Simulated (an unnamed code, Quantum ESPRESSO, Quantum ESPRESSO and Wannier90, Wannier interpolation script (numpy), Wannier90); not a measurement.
**AgAu: intrinsic spin Hall effect**

Aim: the intrinsic spin Hall conductivity of AgAu and its change with filling.

Program: Quantum ESPRESSO and Wannier90. Level of theory: PBE, plane waves, spinors with spin–orbit coupling; Wannier interpolation. Results are calculated unless marked as measured.

## Step 1: Set-up

It takes space group P-6m2 (No. 187, hexagonal). The conventional cell has a = 2.935 Å, b = 2.935 Å, c = 4.697 Å, α = 90.00°, β = 90.00°, γ = 120.00°. Nearest to Ag lie 6 Au at 2.90 Å and 6 Ag at 2.94 Å. Au has 6 Ag at 2.90 Å and 6 Au at 2.94 Å nearest. Farther neighbours are not listed.

As a file:

```cif
data_structure
_symmetry_space_group_name_H-M 'P 1'
_symmetry_Int_Tables_number 1
_cell_length_a 2.9352
_cell_length_b 2.9352
_cell_length_c 4.6969
_cell_angle_alpha 90.000
_cell_angle_beta 90.000
_cell_angle_gamma 120.000
_cell_volume 35.04
loop_
_atom_site_label
_atom_site_type_symbol
_atom_site_fract_x
_atom_site_fract_y
_atom_site_fract_z
_atom_site_occupancy
Ag1 Ag 0.00000 0.00000 0.50000 1
Au2 Au 0.66667 0.33333 0.00000 1
```

The cell is taken from the Materials Project. The cell comes from a database of computed structures and need not be a phase that has been made.

## Step 2: Self-consistent run

Without spin–orbit coupling the spin Hall conductivity of a non-magnetic crystal vanishes, so the run uses two-component states. It also sets the energy scale for the windows of the Wannier step.

File scf.in:

```
&control
  calculation = 'scf', prefix = 'w', outdir = './tmp', pseudo_dir = './pseudo'
/
&system
  ibrav = 0, nat = 2, ntyp = 2
  ecutwfc = 70
  occupations = 'smearing', smearing = 'fd', degauss = 0.003675
  nbnd = 55
  noncolin = .true., lspinorb = .true.
/
&electrons
  conv_thr = 1e-09, mixing_beta = 0.4, mixing_mode = 'plain', electron_maxstep = 100
/
CELL_PARAMETERS angstrom
 2.93516660 0.00000000 0.00000000
 -1.46758330 2.54192884 0.00000000
 0.00000000 0.00000000 4.69690505
ATOMIC_SPECIES
 Ag 1.0 Ag.upf
 Au 1.0 Au.upf
ATOMIC_POSITIONS crystal
 Ag 0.00000000 0.00000000 0.50000000
 Au 0.66666667 0.33333333 0.00000000
K_POINTS automatic
 8 8 5 0 0 0
```

Command:

```sh
OMP_NUM_THREADS=1 mpirun -n 2 pw.x -nk 2 -in scf.in > scf.out
```

What it wrote:

```text
[excerpt: banner, timings and solver notes left out]
Program PWSCF v.7.5 starts
     bravais-lattice index     =            0
     lattice parameter (alat)  =       5.5467  a.u.
     unit-cell volume          =     236.4855 (a.u.)^3
     number of atoms/cell      =            2
     number of atomic types    =            2
     number of electrons       =        38.00
     number of Kohn-Sham states=           55
     kinetic-energy cutoff     =      70.0000  Ry
     charge density cutoff     =     280.0000  Ry
     scf convergence threshold =      1.0E-09
     mixing beta               =       0.4000
     number of iterations used =            8  plain     mixing
     Exchange-correlation= PBE
                           (   1   4   3   4   0   0   0)
     Non magnetic calculation with spin-orbit
     celldm(1)=   5.546661  celldm(2)=   0.000000  celldm(3)=   0.000000
     celldm(4)=   0.000000  celldm(5)=   0.000000  celldm(6)=   0.000000
     crystal axes: (cart. coord. in units of alat)
               a(1) = (   1.000000   0.000000   0.000000 )
               a(2) = (  -0.500000   0.866025   0.000000 )
               a(3) = (   0.000000   0.000000   1.600218 )
     reciprocal axes: (cart. coord. in units 2 pi/alat)
               b(1) = (  1.000000  0.577350 -0.000000 )
               b(2) = (  0.000000  1.154701  0.000000 )
               b(3) = (  0.000000 -0.000000  0.624915 )
     PseudoPot. # 1 for Ag read from file:
     ./pseudo/Ag.upf
     Pseudo is Norm-conserving + core correction, Zval = 19.0
     Generated using ONCVPSP code by D. R. Hamann
     PseudoPot. # 2 for Au read from file:
     ./pseudo/Au.upf
     Pseudo is Norm-conserving + core correction, Zval = 19.0
     Generated using ONCVPSP code by D. R. Hamann
     atomic species   valence    mass     pseudopotential
     Ag               19.00     1.00000     Ag( 1.00)
     Au               19.00     1.00000     Au( 1.00)
     12 Sym. Ops. (no inversion) found
   Cartesian axes
     site n.     atom                  positions (alat units)
         1        Ag     tau(   1) = (   0.0000000   0.0000000   0.8001088  )
         2        Au     tau(   2) = (   0.5000000   0.2886751   0.0000000  )
     number of k points=    30  Fermi-Dirac smearing, width (Ry)=  0.0037
                       cart. coord. in units 2pi/alat
        k(    1) = (   0.0000000   0.0000000   0.0000000), wk =   0.0031250
        k(    2) = (   0.0000000   0.0000000   0.1249830), wk =   0.0062500
[... cut ...]
   -35.3931 -35.3928 -35.3624 -35.3623 -34.0591 -34.0584 -34.0228 -34.0227
    12.2497  12.3570  12.6569  12.7141  12.7686  12.8001  13.3558  13.3626
    13.6174  13.7469  13.8731  14.1568  14.6610  14.7716  15.4034  15.4208
    15.8715  15.9135  16.0544  16.0749  19.8683  19.9249  20.5464  20.6021
    23.1494  23.2079  26.2479  26.6411  27.2733  27.5313  27.9657  28.0651
    29.5878  29.6105  30.6008  30.6602  31.4748  31.5464  41.1923
          k = 0.2500 0.5774 0.1250 (  2340 PWs)   bands (ev):
   -86.8553 -86.8553 -73.4335 -73.4335 -50.5430 -50.5429 -40.4702 -40.4699
   -35.3938 -35.3927 -35.3629 -35.3622 -34.0585 -34.0582 -34.0227 -34.0221
    12.2373  12.4617  12.6568  12.6715  12.8434  12.9605  13.0898  13.2792
    13.6553  13.7801  14.0213  14.2109  14.5592  14.8727  15.2389  15.4783
    15.7565  15.7744  15.9502  16.1194  20.1293  20.1547  20.8540  20.9064
    23.5165  23.6142  24.6122  24.8607  25.6863  25.8910  28.4575  28.5058
    30.5307  30.7897  31.4071  31.5682  33.5143  33.5239  40.7542
          k = 0.2500 0.5774 0.2500 (  2324 PWs)   bands (ev):
   -86.8552 -86.8552 -73.4333 -73.4333 -50.5431 -50.5429 -40.4703 -40.4699
   -35.3946 -35.3927 -35.3637 -35.3620 -34.0584 -34.0570 -34.0226 -34.0211
    12.2798  12.4892  12.5543  12.7825  12.9017  12.9613  13.2304  13.2664
    13.6565  13.8371  14.1063  14.2249  14.5502  14.6882  15.0128  15.1565
    15.5655  15.8020  16.0902  16.2004  20.8251  20.9144  21.4160  21.6771
    22.4197  22.7021  24.0798  24.2628  24.9669  25.1537  26.6684  26.7197
    33.1980  33.4105  33.7053  33.8141  36.0993  36.1508  38.1528
     the Fermi energy is    18.3252 ev
!    total energy              =    -605.41593394 Ry
     estimated scf accuracy    <          4.2E-11 Ry
     smearing contrib. (-TS)   =      -0.00040183 Ry
     internal energy E=F+TS    =    -605.41553211 Ry
     The total energy is F=E-TS. E is the sum of the following terms:
     one-electron contribution =    -208.85927090 Ry
     hartree contribution      =     125.28417888 Ry
     xc contribution           =     -97.01912045 Ry
     ewald contribution        =    -424.82131964 Ry
     convergence has been achieved in  10 iterations
     XML data file, charge density, pseudopotentials, collected wavefunctions
     Called by init_run:
     Called by electrons:
     Called by c_bands:
     Called by *egterg:
     Called by h_psi:
                                        0.00s GPU  (     555 calls)
     General routines
     Parallel routines
=------------------------------------------------------------------------------=
   JOB DONE.
=------------------------------------------------------------------------------=
=------------------------------------------------------------------------------=
   JOB DONE.
=------------------------------------------------------------------------------=
```

Wall time 55 s (2 MPI ranks of Arm Neoverse V2, shared host); 1.8 min of CPU time.

This step gave:

```yaml
fermi_energy: 18.33 eV
```

The run, held to time reversal, converged; its Fermi energy lies at 18.33 eV on this program's zero.

## Step 3: Reference path

A path that lies mostly off the mesh serves as the test of the interpolation.

File bands.in:

```
&control
  calculation = 'bands', prefix = 'w', outdir = './tmp', pseudo_dir = './pseudo', verbosity = 'low'
/
&system
  ibrav = 0, nat = 2, ntyp = 2
  ecutwfc = 70
  occupations = 'smearing', smearing = 'fd', degauss = 0.003675
  nbnd = 55
  noncolin = .true., lspinorb = .true.
/
&electrons
  conv_thr = 1e-09, mixing_beta = 0.4, mixing_mode = 'plain', electron_maxstep = 100, diago_full_acc = .true.
/
CELL_PARAMETERS angstrom
 2.93516660 0.00000000 0.00000000
 -1.46758330 2.54192884 0.00000000
 0.00000000 0.00000000 4.69690505
ATOMIC_SPECIES
 Ag 1.0 Ag.upf
 Au 1.0 Au.upf
ATOMIC_POSITIONS crystal
 Ag 0.00000000 0.00000000 0.50000000
 Au 0.66666667 0.33333333 0.00000000
K_POINTS crystal_b
6
 0.00000000 0.00000000 0.00000000 10
 0.50000000 -0.00000000 0.00000000 10
 0.33333333 0.33333333 0.00000000 10
 0.00000000 0.00000000 0.00000000 10
 0.00000000 0.00000000 0.50000000 10
 0.50000000 -0.00000000 0.50000000 10
```

Command:

```sh
OMP_NUM_THREADS=1 mpirun -n 2 pw.x -nk 2 -in bands.in > bands.out
```

What it wrote:

```text
[excerpt: banner, timings and solver notes left out]
[banner, memory and clock lines left out]
     bravais-lattice index     =            0
     lattice parameter (alat)  =       5.5467  a.u.
     unit-cell volume          =     236.4855 (a.u.)^3
     number of atoms/cell      =            2
     number of atomic types    =            2
     number of electrons       =        38.00
     number of Kohn-Sham states=           55
     kinetic-energy cutoff     =      70.0000  Ry
     charge density cutoff     =     280.0000  Ry
     Exchange-correlation= PBE
[...]
-86.8560 -86.8560 -73.4345 -73.4345 -50.5406 -50.5406 -40.4672 -40.4672
   -35.4003 -35.4003 -35.3472 -35.3472 -34.0729 -34.0729 -33.9921 -33.9921
    11.7371  11.7371  12.0644  12.0644  12.6701  12.6701  12.8605  12.8605
    14.4578  14.4578  14.8483  14.8483  15.4130  15.4130  15.4997  15.4997
    16.0093  16.0093  16.6632  16.6632  18.6494  18.6494  19.1817  19.1817
    21.6978  21.6978  23.3161  23.3161  30.8831  30.8831  31.9074  31.9074
    32.3945  32.3945  32.5950  32.5950  34.6709  34.6709  35.3190
     XML data file, pseudopotentials, collected wavefunctions
                                        0.00s GPU  (    1203 calls)
                                        0.00s GPU  (    1203 calls)
```

It took 60 s on 2 MPI ranks; 2 min of CPU time.

## Step 4: Non-self-consistent run

This interface needs every point of a uniform mesh, without symmetry, and many empty states for the outer window.

File nscf.in:

```
&control
  calculation = 'nscf', prefix = 'w', outdir = './tmp', pseudo_dir = './pseudo', verbosity = 'low'
/
&system
  ibrav = 0, nat = 2, ntyp = 2
  ecutwfc = 70
  occupations = 'smearing', smearing = 'fd', degauss = 0.003675
  nbnd = 90
  noncolin = .true., lspinorb = .true.
  nosym = .true., noinv = .true.
/
&electrons
  conv_thr = 1e-09, mixing_beta = 0.4, mixing_mode = 'plain', electron_maxstep = 100, diago_full_acc = .true.
/
CELL_PARAMETERS angstrom
 2.93516660 0.00000000 0.00000000
 -1.46758330 2.54192884 0.00000000
 0.00000000 0.00000000 4.69690505
ATOMIC_SPECIES
 Ag 1.0 Ag.upf
 Au 1.0 Au.upf
ATOMIC_POSITIONS crystal
 Ag 0.00000000 0.00000000 0.50000000
 Au 0.66666667 0.33333333 0.00000000
K_POINTS crystal
75
 0.0000000000 0.0000000000 0.0000000000 0.01333333
 0.0000000000 0.0000000000 0.3333333333 0.01333333
 0.0000000000 0.0000000000 0.6666666667 0.01333333
 ... (the rest of the uniform mesh)
```

Command:

```sh
OMP_NUM_THREADS=1 mpirun -n 2 pw.x -nk 2 -in nscf.in > nscf.out
```

What it wrote:

```text
[excerpt: banner, timings and solver notes left out]
[banner, memory and clock lines left out]
     bravais-lattice index     =            0
     lattice parameter (alat)  =       5.5467  a.u.
     unit-cell volume          =     236.4855 (a.u.)^3
     number of atoms/cell      =            2
     number of atomic types    =            2
     number of electrons       =        38.00
     number of Kohn-Sham states=           90
     kinetic-energy cutoff     =      70.0000  Ry
     charge density cutoff     =     280.0000  Ry
[...]
39.5426  39.6163  40.2809  40.5462  41.9873  42.0871  42.9168  43.0711
    45.2929  45.3686  46.6319  46.6894  47.4347  47.5171  47.8759  47.9914
    50.2200  50.2687  51.1729  51.2760  52.8106  52.8355  53.6810  53.8063
    54.3466  54.5403  56.1963  56.2265  57.1706  57.5036  58.1721  58.4211
    58.9855  59.3901
     the Fermi energy is    19.0549 ev
     (compare with:    18.3252 eV, computed in scf)
     XML data file, pseudopotentials, collected wavefunctions
                                        0.00s GPU  (    1409 calls)
                                        0.00s GPU  (    1409 calls)
```

Run time: 2.9 min. Hardware: 2 MPI ranks; 5.9 min of CPU time.

## Step 5: The interface to Wannier90

Overlaps between neighbouring points give spreads and the position operator; the spin matrices serve the spin current.

File pw2wan.in:

```
&inputpp
  outdir = './tmp', prefix = 'w', seedname = 'w'
  write_mmn = .true., write_amn = .true., write_spn = .true., spn_formatted = .true.
/
```

Command:

```sh
OMP_NUM_THREADS=1 mpirun -n 2 pw2wannier90.x -in pw2wan.in > pw2wannier90.out
```

What it wrote:

```text
[excerpt: banner, timings and solver notes left out]
[banner, memory and clock lines left out]
     Reading nscf_save data
     ./tmp/w.save/
     IMPORTANT: XC functional enforced from input :
     Exchange-correlation= PBE
                           (   1   4   3   4   0   0   0)
     Any further DFT definition will be discarded
     Please, verify this is what you really want
     Reading collected, re-writing distributed wavefunctions
      Spin CASE ( non-collinear )
  Wannier mode is: standalone
  -----------------
  *** Reading nnkp
  -----------------
[...]
0.000000    0.000000    0.800109  1  1  1    1.000000
[... cut ...]
  *** Compute  A projections
  Number of local k points =       75
  AMN calculated
  ---------------
  *** Compute  M
  ---------------
  Number of local k points =       75
  MMN calculated
  ------------------
  *** Compute  Spin
  ------------------
  Number of local k points =       75
  SPIN calculated
  *** Orbital terms are not computed
  *** SHC terms are not computed
  ----------------
  *** Write bands
  ----------------
  *** Plot info is not printed
  *** Parity info is not printed
  ------------
  *** Stop pp
  ------------
     Internal routines:
     Internal routines:
```

It took 44 s on 2 MPI ranks; 88 s of CPU time.

## Step 6: Wannier90

The subspace is chosen for smoothness across the zone with the frozen states kept; with no localisation steps the functions are the projections of the trial orbitals on that subspace.

File w.win:

```
num_wann = 36
num_bands = 74
exclude_bands = 1-16
dis_win_max = 56.1
dis_froz_max = 21.33
dis_num_iter = 40
dis_conv_tol = 1e-7
dis_mix_ratio = 0.8
num_iter = 0
conv_tol = 1e-6
conv_window = 4
num_print_cycles = 50
guiding_centres = true
spinors = true
spn_formatted = true
write_u_matrices = true
begin projections
f=0.000000,0.000000,0.500000:s;p;d
f=0.666667,0.333333,0.000000:s;p;d
end projections
begin unit_cell_cart
ang
 2.93516660 0.00000000 0.00000000
 -1.46758330 2.54192884 0.00000000
 0.00000000 0.00000000 4.69690505
end unit_cell_cart
begin atoms_frac
Ag 0.00000000 0.00000000 0.50000000
Au 0.66666667 0.33333333 0.00000000
end atoms_frac
mp_grid = 5 5 3
begin kpoints
 0.0000000000 0.0000000000 0.0000000000
 0.0000000000 0.0000000000 0.3333333333
 0.0000000000 0.0000000000 0.6666666667
 ... (the rest of the uniform mesh)
end kpoints
```

Command:

```sh
OMP_NUM_THREADS=1 mpirun -n 2 wannier90.x w > wannier90.out
```

What it wrote:

```text
[excerpt: banners, tables of k-points and intermediate centres left out]
                                    SYSTEM
                                    ------
                              Lattice Vectors (Ang)
                    a_1     2.935167   0.000000   0.000000
                    a_2    -1.467583   2.541929   0.000000
                    a_3     0.000000   0.000000   4.696905
                   Unit Cell Volume:      35.04354  (Ang^3)
                        Reciprocal-Space Vectors (Ang^-1)
                    b_1     2.140657   1.235909  -0.000000
                    b_2     0.000000   2.471818   0.000000
                    b_3     0.000000  -0.000000   1.337729
 *----------------------------------------------------------------------------*
 |   Site       Fractional Coordinate          Cartesian Coordinate (Ang)     |
 +----------------------------------------------------------------------------+
 | ag   1   0.00000   0.00000   0.50000   |    0.00000   0.00000   2.34845    |
 | au   1   0.66667   0.33333   0.00000   |    1.46758   0.84731   0.00000    |
 *----------------------------------------------------------------------------*
                                ------------
                                K-POINT GRID
[... cut ...]
  WF centre and spread   18  (  0.000000, -0.001277,  2.348453 )     0.65724490
  WF centre and spread   19  (  1.467582,  0.847310,  0.000000 )     1.84103200
  WF centre and spread   20  (  1.467582,  0.847310, -0.000000 )     1.84103200
  WF centre and spread   21  (  1.467590,  0.847306, -0.000000 )     2.06200263
  WF centre and spread   22  (  1.467590,  0.847306, -0.000000 )     2.06200263
  WF centre and spread   23  (  1.467590,  0.850507,  0.000000 )     2.01973791
  WF centre and spread   24  (  1.467590,  0.850507,  0.000000 )     2.01973791
  WF centre and spread   25  (  1.467589,  0.843878, -0.000000 )     2.01974547
  WF centre and spread   26  (  1.467589,  0.843878, -0.000000 )     2.01974547
  WF centre and spread   27  (  1.467582,  0.847310, -0.000000 )     0.77939868
  WF centre and spread   28  (  1.467582,  0.847310,  0.000000 )     0.77939868
  WF centre and spread   29  (  1.467577,  0.852682,  0.000000 )     0.79729346
  WF centre and spread   30  (  1.467577,  0.852682,  0.000000 )     0.79729346
  WF centre and spread   31  (  1.467584,  0.841861,  0.000000 )     0.79729301
  WF centre and spread   32  (  1.467584,  0.841861,  0.000000 )     0.79729301
  WF centre and spread   33  (  1.467578,  0.846897,  0.000000 )     0.78322569
  WF centre and spread   34  (  1.467578,  0.846897,  0.000000 )     0.78322569
  WF centre and spread   35  (  1.467577,  0.847725, -0.000000 )     0.78322590
  WF centre and spread   36  (  1.467577,  0.847725, -0.000000 )     0.78322590
  Sum of centres and spreads ( 26.416497, 15.255758, 42.272145 )    45.70010004
         Spreads (Ang^2)       Omega I      =    26.509293485
        ================       Omega D      =     0.009063327
                               Omega OD     =    19.181743246
    Final Spread (Ang^2)       Omega Total  =    45.700100059
 Writing checkpoint file w.chk... done
 *---------------------------------------------------------------------------*
 |                               PLOTTING                                    |
 *---------------------------------------------------------------------------*
 *===========================================================================*
 *===========================================================================*
 All done: wannier90 exiting
```

Wannier90's subspace iteration was stopped at its cap, which is common practice; the check of the interpolation is the first test of the model.

Read from the output:

| Item | Value |
| --- | --- |
| gauge-invariant spread | 26.51 Å² |
| diagonal spread | 0.009063 Å² |
| off-diagonal spread | 19.18 Å² |
| total spread | 45.70 Å² |

(Part 1 of 2 ends here.)

[Logs and program files are shortened in this print: banners, set-up blocks, solver, clock and traceback lines can be left out without a mark of their own.]

[Logs are printed without paths, hosts, clocks, repeated set-up lines and the standing remarks that a program may print on its own settings, such as how far it seeks lower states.]

[Hosts, paths, dates, database ids (printed as entryN), source tags and the programs' standing remarks are cut or masked in the printed files.]

[Where a cell is said to come from a database of computed structures, the database is the Materials Project.]

[Lattice constants of own cells that a recipe calls measured were typed without a cited source.]
